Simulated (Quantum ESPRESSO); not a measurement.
# Plane waves, density grid and wave-function memory for a four-atom cell of BeCo

## Problem

Before a plane-wave calculation is sent to a machine, it is useful to know how large its arrays will be and which cutoff governs them. The case here is BeCo in the cubic CsCl structure (space group Pm-3m), with two formula units in the cell. The structure goes back to an entry of the Crystallography Open Database. The potentials are ultrasoft, and the density therefore has a cutoff of its own.

| quantity | symbol | value | unit | origin |
| --- | --- | --- | --- | --- |
| volume of the cell | $V$ | 35.4 | Å³ | from the cell |
| length of cell vector 1 | $∣a_1∣$ | 5.212 | Å | from the cell |
| length of cell vector 2 | $∣a_2∣$ | 3.685 | Å | from the cell |
| length of cell vector 3 | $∣a_3∣$ | 3.685 | Å | from the cell |
| cutoff of the wave functions | $E_c$ | 462.6 | eV | setting of the run |
| cutoff of the density | $E_\rho$ | 3238 | eV | setting of the run |
| potentials | $\text{set}$ | GBRV 1.5 LDA | – | setting of the run |
| states at each k-point | $N_b$ | 30 | – | computed [1] |
| irreducible k-points | $N_k$ | 19 | – | computed [1] |
| spin channels | $N_s$ | 2 | – | setting of the run |
| hardware | $\text{host}$ | Arm Neoverse V2, 4 processes in 4 pools of k-points | – | computed [1] |

[1] Computed: Quantum ESPRESSO 7.5, DFT, LDA, plane waves with GBRV 1.5 LDA potentials, no spin-orbit coupling.

Constants: $\hbar^2/2m_0$ = 3.81 eV Å².

(a) How many reciprocal-lattice vectors does the density need, and how many plane waves does a wave function need at one k-point?

(b) How many points must the real-space grid have along each cell vector? How much of the grid does the density sphere fill, and would another choice of cell vectors need fewer points?

(c) How much memory do the wave functions take at all k-points and for both spins, and does this figure tell how much memory the job needs?

## Counting vectors in the cutoff sphere

A plane wave of wave vector $\mathbf G$ has the kinetic energy $\hbar^2G^2/2m_0$. A cutoff $E$ admits all vectors with

$$\frac{\hbar^2G^2}{2m_0}\le E ,$$

which fill a sphere in reciprocal space. Each reciprocal-lattice vector owns the volume $(2\pi)^3/V$. Replacing the count of lattice points by the ratio of volumes, which is the one approximation in this part, gives

$$N=\frac{4\pi G^3/3}{(2\pi)^3/V}=\frac{VG^3}{6\pi^2}.$$

The density contains products of a wave function and its conjugate. Differences of two vectors from the wave-function sphere reach twice its radius, so these products need $E_\rho=4E_c$. Ultrasoft potentials add augmentation charges near the nuclei, which vary more sharply and call for a larger ratio. Here it is

$$\frac{E_\rho}{E_c}=\frac{3238\ \text{eV}}{462.6\ \text{eV}}=7.00 .$$

The radius of the density sphere is

$$G_\rho=\sqrt{\frac{E_\rho}{\hbar^2/2m_0}}=\sqrt{\frac{3238\ \text{eV}}{3.81\ \text{eV Å}^2}}=29.153\ \text{Å}^{-1},$$

and the number of vectors in it is

$$N_G=\frac{35.4\ \text{Å}^3\times(29.153\ \text{Å}^{-1})^3}{6\pi^2}=\frac{8.771\times10^{5}}{6\pi^2}=14810 .$$

Since $N\propto G^3\propto E^{3/2}$, the wave functions need

$$N_{pw}=\frac{N_G}{(E_\rho/E_c)^{3/2}}=\frac{14810}{7.00^{3/2}}=800$$

plane waves at each k-point. At a general k-point the sphere is centred away from a lattice point, so the actual number varies a little around this value.

## The grid that holds the sphere

A reciprocal-lattice vector satisfies $\mathbf G\cdot\mathbf a_i=2\pi m_i$ with integer $m_i$. Because $|\mathbf G\cdot\mathbf a_i|\le G_\rho|\mathbf a_i|$ inside the sphere, the index cannot exceed $G_\rho|\mathbf a_i|/2\pi$. Along the first vector this bound is

$$m_1=\frac{29.153\ \text{Å}^{-1}\times5.212\ \text{Å}}{2\pi}=24.18,$$

and along the other two

$$m_2=m_3=\frac{29.153\ \text{Å}^{-1}\times3.685\ \text{Å}}{2\pi}=17.10 .$$

The bounds are rounded down to 24 and 17. Indices from $-m$ to $m$ need $2m+1$ points, hence 49 and 35. Fast Fourier transforms work best on lengths with small prime factors, so each number is raised to the next one with no prime factor above 5:

$$n_1=50,\qquad n_2=n_3=36 .$$

The sphere fills the share

$$f=\frac{N_G}{n_1n_2n_3}=\frac{14810}{50\times36\times36}=0.229$$

of this grid. The reason for so low a share appears when the rounding is left out. Then $n_i\approx G_\rho|\mathbf a_i|/\pi$, and

$$f\approx\frac{\pi}{6}\,\frac{V}{|\mathbf a_1||\mathbf a_2||\mathbf a_3|}.$$

For an orthogonal cell this is $\pi/6$, about one half. Here the product of the three lengths is twice the volume, because the cell is skewed, and the share falls to about 0.26. Rounding up the grid accounts for the rest.

Part of this waste can be avoided. In units of the edge of the CsCl cube, the lengths and the volume fit the vectors $\mathbf a_1=(2,0,0)$, $\mathbf a_2=(1,1,0)$ and $\mathbf a_3=(1,0,1)$, up to orientation and signs. Replacing $\mathbf a_1$ by $\mathbf a_1-\mathbf a_2=(1,-1,0)$ leaves the lattice and the volume unchanged, but the new vector is only as long as $\mathbf a_2$. A grid of $36\times36\times36$ points would then hold the same sphere, with over a quarter fewer points.

## Storing the wave functions

Each coefficient is a complex number in double precision and takes 16 bytes. One k-point and one spin channel need

$$16N_{pw}N_b=16\times800\times30=3.840\times10^{5}\ \text{bytes}.$$

For all k-points and both spins, with $2^{20}$ bytes to the MiB,

$$M_\psi=\frac{16N_{pw}N_bN_kN_s}{2^{20}}=\frac{3.840\times10^{5}\times19\times2}{2^{20}}=13.9\ \text{MiB}.$$

The two cutoffs thus have different costs. Raising $E_\rho$ alone adds work on the grid, while raising $E_c$ enlarges the wave functions as $E_c^{3/2}$ and makes every matrix operation on them dearer.

## Program counts and peak memory

| quantity | by hand | reference | unit | hand value less reference |
| --- | --- | --- | --- | --- |
| vectors of the density, against the program's count | 14810 | 14841 (a) | – | −31 (−0.2 %) |
| grid along vector 1, against the grid used | 50 | 50 (a) | – | 0 |
| grid along vector 2, against the grid used | 36 | 36 (a) | – | 0 |
| grid along vector 3, against the grid used | 36 | 36 (a) | – | 0 |
| wave functions, beside the peak memory of the run | 13.9 | 340 (a) | MiB | −326 (factor 0.041) |

(a) Full calculation, as in [1].

The reference values come from the full plane-wave calculation with the same cell and cutoffs. The grid agrees in all three directions. The count of density vectors agrees as well: in a cubic crystal, vectors of equal length enter the sphere in symmetry-related sets of up to 48, so a difference of 31 is less than one such set. These agreements test the geometry of the count, not whether the cutoffs are high enough for BeCo. In a smaller cell or at a lower cutoff, the sphere holds fewer points and the relative scatter is larger.

The last line sets two different quantities side by side. The peak memory also includes grids, augmentation tables, the mixing history and work arrays, and the wave functions may be kept partly on disk. The run used four processes in four pools of k-points, and pools keep their own copies of much of this data. One complex array on the full grid takes only about 1 MiB, so no single grid array explains the difference; how the peak divides among the other items is not resolved here. For this small cell, $M_\psi$ gives the storage of the wave functions but is no guide to the memory the job must be granted, which is some 25 times larger.

Cost of the run (Quantum ESPRESSO's pw.x, SCF, LDA, spin-polarised, BeCo, 4 atoms, k-mesh 4×8×8, cutoff 462.6 eV): 8.6 s of wall time on 4 MPI ranks of Arm Neoverse V2, shared host.
